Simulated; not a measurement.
# From PBEsol to G0W0: WSe2 (layers cut from the bulk crystal), part 2 of 3

How far does one-shot GW move the PBEsol gap of WSe2 (layers cut from the bulk crystal)?

PBEsol, then G0W0 on it, plane waves, PAW. Known limits of the many-body steps: finite bands, screening cutoff and k mesh; no spin-orbit coupling in G0W0; screening cutoff under 40 eV in some runs.

So far. Step 2 (Relaxing the structure): The program's warnings for this run: band table not solved further.

### Step 3. The PBEsol band structure

Levels along a band path and on the mesh show where this functional puts the band edges.

This step: DFT, PBEsol, plane waves, PAW; PAW set soft_1.

The cell differs from the one that the last finished run ended in (c 59.800 → 54.800 Å).

input.yaml

```yaml
crystal:
  lattice:
    - [3.2337893724, 0.0, 0.0]
    - [-1.6168946862, 2.800543747, 0.0]
    - [0.0, 0.0, 54.8]
  atoms:
    - { symbol: Se, position: [0.3333333333, 0.6666666667, 0.3559884775] }
    - { symbol: W, position: [0.6666666667, 0.3333333333, 0.3866714842] }
    - { symbol: Se, position: [0.3333333333, 0.6666666667, 0.4173668767] }
    - { symbol: Se, position: [0.6666666667, 0.3333333333, 0.4693430122] }
    - { symbol: W, position: [0.3333333333, 0.6666666667, 0.5] }
    - { symbol: Se, position: [0.6666666667, 0.3333333333, 0.5306569878] }
    - { symbol: Se, position: [0.3333333333, 0.6666666667, 0.5826331233] }
    - { symbol: W, position: [0.6666666667, 0.3333333333, 0.6133285158] }
    - { symbol: Se, position: [0.3333333333, 0.6666666667, 0.6440115225] }
  periodic: [true, true, false]
kpoints:
  mp_grid: { grid: [6, 6, 1] }
  band_path:
    path:
      - [0, 0, 0]
      - [0.5, 0, 0]
      - [0.3333333333333, 0.3333333333333, 0]
      - [0, 0, 0]
    npoints: 10
hamiltonian:
  xc: pbesol
  pseudopotentials: { kind: paw, paw: { folder: soft_1 }, xc_functional: pbe }
scf:
  occupations: { method: fermi_dirac, width: 0.02 }
  n_extra_bands: 7
output:
  eigenvalues: true
  forces: true
  stress: true
  write_density: true
  write_potential: true
  elf: true
  volumetric_format: npy
```

On the command line:

```
$ dft run input.yaml --threads 2 --pin off --max-ram 92160MiB --backend cuda --events-out ev --progress --plain --runs-dir out --devices 1 --max-vram 13GiB
```

Numbers of over 12 decimals in the logs are rounded to 6 here.

The log of the run:

```text
[...]
GPUs: using 1 of 1 available (devices: 1).
[...]
GPU FFT provider: cuFFT
GPU libraries: cuBLAS 13.8.2, cuFFT 12.4.0, cuSOLVER 12.3.4
Crystal: 9 atoms, lattice volume = 496.289 Å³
Basis set: ecut = 420 eV, 9891 PW (Γ), exchange–correlation on 48×48×750 points (8 copies of the dense FFT grid, shifted against one another)
Bands: 76, of which v1, the nominal top of the filled ones, is band 69 counted from 1 (68 counted from 0)
Symmetry: 12 space group operations
[...]
k-points: 7 of 36 (time reversal used)
[...]
GPU buffer pool allocated for 216000 grid points (all kernels)
[...]
SCF iter  12: F=-63323.241769 eV  HF=-63323.241769 eV  |F-HF|=2.01e-8  |Δ(HF+E_count)|=   1.46e-7  Δρ=8.61e-7  dr2=7.42e-9  ethr=7.25e-11  ⟨swp⟩=24.9  Hψ=5593  notcnv=0
SCF 1 converged in 12 iterations: F = -63323.241769 eV  dr2 = 7.42e-9
[...]
NSCF: frozen V_eff on 31 k-points
WARN: The output density's exchange-correlation potential varies sharply where the density is thin. Do not read a vacuum level from v_tot or v_xc, or from such a field of the output density. On a cell that repeats whose density bears no net charge and no dipole along the vacuum's axis use v_es (v_loc + v_h of the components); under efield.dipole_correction with no amplitude use v_es + v_field, which holds any externa [...]
SCF converged after 12 iterations
Free energy (F): -63323.241769 eV
[...]
Internal energy: -63323.241769 eV  (E = F + TS)
E sigma→0 (E₀):  -63323.241769 eV
Fermi energy:    -4.316230 eV
[...]
--- Forces (eV/Å), atoms counted from 1 ---
  atom   1  Se     0.00000000     0.00000000    -0.09204145
  atom   2  W     -0.00000000    -0.00000000    -0.10076462
  atom   3  Se     0.00000000     0.00000000    -0.04236230
  atom   4  Se    -0.00000000    -0.00000000     0.01199735
  atom   5  W      0.00000000     0.00000000     0.00000000
  atom   6  Se    -0.00000000    -0.00000000    -0.01199735
  atom   7  Se     0.00000000     0.00000000     0.04236230
  atom   8  W     -0.00000000    -0.00000000     0.10076462
  atom   9  Se     0.00000000     0.00000000     0.09204145
  max |Σ_I F_I| component: 1.13e-16 eV/Å
--- 2D stress c σ (N/m, compression-positive) ---
        6.704852       0.000000       0.000000
        0.000000       6.704852       0.000000
        0.000000       0.000000       0.000000
  P = ½ c Tr σ = 6.7049 N/m
--- Band table (eV; the first three rows and the last of 7) ---
  k-point 0: bands = [... 65 lower, -6.1802, -5.9126, -5.0300, -4.7628, -2.0415, -2.0415, -2.0332, -2.0332, ... 3 higher]
  k-point 1: bands = [... 65 lower, -6.1422, -5.9188, -5.5565, -5.5207, -3.0430, -2.8601, -2.6115, -2.4733, ... 3 higher]
  k-point 2: bands = [... 65 lower, -6.3176, -6.3040, -6.1816, -6.1020, -3.1820, -2.9121, -2.7696, -2.6581, ... 3 higher]
  k-point 6: bands = [... 65 lower, -7.4011, -5.2962, -5.1468, -4.9963, -3.2803, -3.2650, -3.2646, -3.0274, ... 3 higher]
```

Elapsed: 16 s, on 1 × NVIDIA H100 80GB HBM3 (shared by 6 runs) with 2 threads of AMD EPYC 7R13 (Zen 3), shared host; peak memory 1.2 GiB.

Reading the cycles: dr2 is the Hartree energy of the density residual (eV), the measure of convergence; HF is the Harris–Foulkes estimate of the energy, which meets the free energy F at convergence.

This step gave:

- filled bands: 69
- gap: 0.9289 eV
- valence top at: Γ
- conduction bottom at: k = (0.167, 0.167, 0.000)
- least direct gap: 1.716 eV
- cell height: 54.80 Å
- thickness between outer atoms: 15.78 Å
- ionisation potential (top face): 4.763 eV
- electron affinity (top face): 3.834 eV

Over mesh and path the gap is 0.929 eV, from k = Γ to k = (0.167, 0.167, 0.000). The least direct gap found is 1.716 eV, at k = (0.333, 0.333, 0.000). The program's warnings for this run: xc potential rough in thin density.

The electronic bands at the labelled points (eV, zero at the top of the highest nominally filled band):

```csv
point,band 66,band 67,band 68,band 69,band 70,band 71,band 72,band 73
Γ,-1.42,-1.15,-0.27,0.00,2.72,2.72,2.73,2.73
halfway,-1.74,-1.47,-1.35,-1.34,1.36,1.66,2.02,2.05
M,-1.38,-1.31,-1.13,-0.99,2.31,2.34,2.35,2.36
halfway,-2.36,-0.92,-0.73,-0.59,1.97,2.06,2.12,2.40
K,-2.64,-0.53,-0.38,-0.23,1.48,1.50,1.50,1.74
halfway,-1.62,-1.20,-1.15,-1.12,0.93,1.30,1.73,2.12
Γ,-1.42,-1.15,-0.27,0.00,2.72,2.72,2.73,2.73
```

Electrostatic potential energy in the ca plane at fractional y = 0.667, with atoms of Se and W within 0.2 Å of it. With pseudopotentials it is smooth inside the atoms' cores, unlike the true potential.

Ten even steps from '0' (-45 eV) to '9' (0 eV), each cell a mean:
```
99999999999999999999988655688999999876788888
99999999999999999999988655688999999876788888
99999999999999999987778766787778999987887667
99999999999999999865556888865556899998863002
99999999999999999758974788847985799999840000
99999999999999999758974788747985799999840000
99999999999999999855646888864555899999862001
99999999999999999987678777787678999988886556
```
Columns run along c (16.0 Å, from fractional 0.23 to 0.52 of the cell; values clipped at the 3rd and 97th percentile), rows up along a (3.2 Å). Atoms in or near the plane, at fractional coordinates: Se at (0.36, 0.33), Se at (0.42, 0.33), W at (0.50, 0.33).

Valence density in the ca plane at fractional y = 0.667, with atoms of Se and W within 0.2 Å of it. It is the smooth field of the valence electrons, not physical close to the nuclei.

Ten steps, logarithmic in the rise over the least value, from '0' (0 e/Å³) to '9' (34 e/Å³), each cell a mean:
```
00000000000000000000111122111100000112111111
00000000000000000000111122111100000112111111
00000000000000000011111111111111000011111221
00000000000000000123432111123432100001123443
00000000000000000137962111126973100000125665
00000000000000000138972111127983100000125665
00000000000000000124542111124542100001123554
00000000000000000011221111112211000011111222
```
Columns run along c (16.0 Å, from fractional 0.23 to 0.52 of the cell), rows up along a (3.2 Å). Atoms in or near the plane, at fractional coordinates: Se at (0.36, 0.33), Se at (0.42, 0.33), W at (0.50, 0.33).

### Step 4. One-shot GW

G0W0 replaces the xc potential by a self-energy built once from the orbitals of the start. Levels are corrected in the window of bands that the input names, at points of the mesh.

This step: G0W0 on PBEsol, plane waves, PAW; PAW set soft_1.

input.yaml, the sections that differ from step 3:

```yaml
kpoints:
  mp_grid: { grid: [6, 6, 1] }
scf:
  occupations: { method: fixed }
  convergence: { dr2_threshold: 1.0e-10 }
gw:
  n_empty_bands: 660
  ecut_chi: 70.0
  qp_bands: [v3, c3]
  qp_kpoints: band_edges
  screening: { model: contour_deformation }
# crystal, hamiltonian: as in step 3
# output: removed
```

The log of the run:

```text
GPUs: using 1 of 1 available (devices: 1).
[...]
GPU FFT provider: cuFFT
GPU libraries: cuBLAS 13.8.2, cuFFT 12.4.0, cuSOLVER 12.3.4
Crystal: 9 atoms, lattice volume = 496.289 Å³
Basis set: ecut = 420 eV, 9891 PW (Γ)
Bands: 83, of which v1, the nominal top of the filled ones, is band 69 counted from 1 (68 counted from 0)
Symmetry: 12 space group operations
[...]
k-points: 7 of 36 (time reversal used)
[...]
GPU buffer pool allocated for 216000 grid points (all kernels)
[...]
SCF iter  15: F=-63323.241772 eV  HF=-63323.241772 eV  |F-HF|=1.86e-9  |Δ(HF+E_count)|=  9.46e-10  Δρ=4.57e-8  dr2=1.93e-11  ethr=1.00e-12  ⟨swp⟩=20.7  Hψ=3408  notcnv=0
SCF 1 converged in 15 iterations: F = -63323.241772 eV  dr2 = 1.93e-11
[...]
the band table was solved once the SCF had ended and its energy, with any forces and stress, was formed, with the checks that follow a solve (2994 applications of the Hamiltonian). They found nothing against the state; the energy, forces and stress were not computed again (output.eigenvalues in the input reference)
[...]
G₀W₀ screening: q 1/7
[... further progress lines ...]
SCF converged after 15 iterations
Free energy (F): -63323.241772 eV
[...]
Internal energy: -63323.241772 eV  (E = F + TS)
E sigma→0 (E₀):  -63323.241772 eV
Fermi energy:    -4.762522 eV
[...]
--- Band table (eV; the first three rows and the last of 7) ---
  k-point 0: bands = [... 65 lower, -6.1800, -5.9123, -5.0297, -4.7625, -2.0413, -2.0413, -2.0330, -2.0330, ... 10 higher]
  k-point 1: bands = [... 65 lower, -6.1420, -5.9186, -5.5562, -5.5204, -3.0428, -2.8599, -2.6113, -2.4731, ... 10 higher]
  k-point 2: bands = [... 65 lower, -6.3174, -6.3038, -6.1814, -6.1018, -3.1818, -2.9119, -2.7694, -2.6579, ... 10 higher]
  k-point 6: bands = [... 65 lower, -7.4009, -5.2960, -5.1466, -4.9961, -3.2800, -3.2648, -3.2643, -3.0272, ... 10 higher]
  ° read free of the cell's end (the report's vacuum.weakly_bound_levels)
--- G₀W₀: contour deformation, 7 samples at zero and on the imaginary axis and 1 off it, 36 q-points, 660 empty bands' worth ---
  eigenvalues of the whole cell's RPA ε∞ on this k-mesh (on a slab, of 1 + 4πα/V) = 1.3016, 6.1744, 6.1744; static W/v taken at q = 0 is 0.271457
  gw.qp_kpoints: band_edges: 5 of 7 stored k-points solved, in 1 pass; an edge of the gap read off the rows below is read off those points alone
    valence top: of the k-points left out ik 3 came nearest to being solved in a further pass, in band 69 (counted from 1, as in the quasiparticle table): it holds the edge there only if its correction is more favourable than any solved in that band by at least 0.986 eV; those differ by 0.089 eV
    conduction bottom: of the k-points left out ik 2 came nearest to being solved in a further pass, in band 70 (counted from 1, as in the quasiparticle table): it holds the edge there only if its correction is more favourable than any solved in that band by at least 0.652 eV; those differ by 0.155 eV
    ik  band        ε_KS         Σx   Σc(E_QP)       V_xc       Z   E_QP_lin       E_QP  E_QP is
     0    67     -5.9123   -18.1708     1.1765   -16.9605  0.7423    -5.9463    -5.9462  root
     0    68     -5.0297   -18.8935     0.9520   -17.9684  0.7575    -5.0029    -5.0029  root
     0    69     -4.7625   -19.3433     0.6234   -18.8364  0.7559    -4.6462    -4.6459  root
     0    70     -2.0413   -13.9714    -3.8391   -18.3901  0.7526    -1.4538    -1.4617  root
     0    71     -2.0413   -13.9714    -3.8391   -18.3901  0.7526    -1.4538    -1.4617  root
     0    72     -2.0330   -13.9618    -3.7775   -18.2983  0.7479    -1.4657    -1.4739  root
     1    67     -5.9186   -18.6767     1.2233   -17.4448  0.7422    -5.9272    -5.9272  root
     1    68     -5.5562   -18.9346     1.1631   -17.7899  0.7523    -5.5379    -5.5379  root
     1    69     -5.5204   -19.0839     0.9868   -18.1606  0.7509    -5.4569    -5.4568  root
     1    70     -3.0428   -13.4346    -3.5968   -17.5256  0.7564    -2.5433    -2.5486  root
     1    71     -2.8599   -13.3152    -3.6468   -17.4761  0.7522    -2.3399    -2.3458  root
     1    72     -2.6113   -13.6889    -3.7867   -18.0303  0.7519    -2.0492    -2.0565  root
     4    67     -5.9617   -19.4304     1.3006   -18.1698  0.7420    -5.9217    -5.9217  root
     4    68     -5.9087   -19.4818     1.2963   -18.2108  0.7404    -5.8834    -5.8833  root
     4    69     -5.8823   -19.5176     1.3027   -18.2475  0.7437    -5.8498    -5.8497  root
     4    70     -3.8336   -13.3981    -3.3413   -17.1883  0.7619    -3.3814    -3.3848  root
     4    71     -3.4651   -13.5056    -3.5014   -17.5127  0.7567    -2.9544    -2.9594  root
     4    72     -3.0360   -13.7613    -3.7205   -18.0235  0.7523    -2.4879    -2.4943  root
     5    67     -5.7673   -18.1835     1.1113   -17.0548  0.7495    -5.7847    -5.7847  root
     5    68     -5.6326   -18.4515     1.0637   -17.3823  0.7469    -5.6381    -5.6381  root
     5    69     -5.5351   -18.6644     1.0182   -17.6740  0.7500    -5.5073    -5.5073  root
     5    70     -3.1722   -14.4397    -3.7299   -18.6952  0.7519    -2.6408    -2.6466  root
     5    71     -2.9027   -14.4107    -3.8134   -18.7677  0.7470    -2.3525    -2.3592  root
     5    72     -2.5525   -15.0601    -3.9651   -19.5962  0.7394    -1.9727    -1.9816  root
     6    67     -5.2960   -18.0890     0.6745   -17.4419  0.7507    -5.2686    -5.2686  root
     6    68     -5.1466   -18.3248     0.5974   -17.7692  0.7482    -5.1048    -5.1048  root
     6    69     -4.9961   -18.6353     0.5214   -18.2112  0.7507    -4.8988    -4.8987  root
     6    70     -3.2800   -15.6189    -3.7576   -19.9808  0.7488    -2.6684    -2.6757  root
     6    71     -3.2648   -15.6124    -3.7562   -19.9900  0.7435    -2.6352    -2.6435  root
     6    72     -3.2643   -15.6054    -3.7565   -19.9833  0.7436    -2.6347    -2.6431  root
```

Wall time 98 s (1 × NVIDIA H100 80GB HBM3 (shared by 6 runs) with 2 threads); peak memory 2.7 GiB.

This step gave:

* bands summed: 729
* plane waves in the screening matrix: 639
* q-points in the mesh: 36
* G0W0 gap over the corrected points: 1.261 eV
* k of the valence top: 0, 0, 0
* k of the conduction bottom: 0.1667, 0.1667, 0
* starting gap on the mesh: 0.9289 eV
* Z at the valence top: 0.7559
* Z at the conduction bottom: 0.7619
* least direct G0W0 gap over the corrected points: 2.223 eV

Over 5 of 7 irreducible mesh points the G0W0 gap is 1.261 eV, from k = Γ to k = (0.167, 0.167, 0.000). The PBEsol gap of this run on the mesh is 0.929 eV. The two states that bound the G0W0 gap lie that far apart at the start, so the correction of the gap is 1.261 − 0.929 = +0.332 eV.

Labels follow the order of the start: v1 is the top filled band, c1 the lowest empty one; levels that stay degenerate share a row, the window can cut a multiplet, doubted levels are not marked in this list, bands outside the window were not corrected, and the list may be a part of the corrected levels. The levels before and after the correction (eV, zero at the valence-band top of each column):

```csv
,conduction bottom,valence top
Kohn-Sham,0.93,0.00
G0W0,1.26,0.00
```

```csv
,level,occupation,energy (eV)
Kohn-Sham,Γ v3,2,-1.150
Kohn-Sham,Γ v2,2,-0.267
Kohn-Sham,Γ v1,2,0.000
Kohn-Sham,Γ c1-c2,0,2.721
Kohn-Sham,Γ c3,0,2.730
Kohn-Sham,(0.167 0.167 0) v3,2,-1.199
Kohn-Sham,(0.167 0.167 0) v2,2,-1.146
Kohn-Sham,(0.167 0.167 0) v1,2,-1.120
Kohn-Sham,(0.167 0.167 0) c1,0,0.929
Kohn-Sham,(0.167 0.167 0) c2,0,1.297
Kohn-Sham,(0.167 0.167 0) c3,0,1.726
G0W0,Γ v3,2,-1.300
G0W0,Γ v2,2,-0.357
G0W0,Γ v1,2,0.000
G0W0,Γ c1-c2,0,3.184
G0W0,Γ c3,0,3.172
G0W0,(0.167 0.167 0) v3,2,-1.276
G0W0,(0.167 0.167 0) v2,2,-1.237
G0W0,(0.167 0.167 0) v1,2,-1.204
G0W0,(0.167 0.167 0) c1,0,1.261
G0W0,(0.167 0.167 0) c2,0,1.687
G0W0,(0.167 0.167 0) c3,0,2.152
```

The parts of the quasiparticle energy for the two states that bound the G0W0 gap, in eV on the run's own scale (QP = start + Σx + Σc − Vxc, with Σc at the quasiparticle energy):

```csv
edge,k,band,start,Σx,Σc,Vxc,Z,QP
valence top,Γ,69,−4.763,−19.343,0.623,−18.836,0.756,−4.646
conduction bottom,"(0.167, 0.167, 0.000)",70,−3.834,−13.398,−3.341,−17.188,0.762,−3.385
```

(Part 2 of 3 ends here.)

[Paths, hosts, dates, memory and timing lines, banners, echoed tables and standing remarks are left out of the program output.]

[Logs are printed without paths, hosts, clocks, repeated set-up lines and the standing remarks that a program may print on its own settings, such as how far it seeks lower states.]

[Runs of the session that timed out or met a known fault of the program may be left out.]

[Cells called generated may have been cut or substituted from an entry of the Crystallography Open Database or the Materials Project.]

[Hosts, paths, dates, database ids (printed as entryN), source tags and the programs' standing remarks are cut or masked in the printed files.]
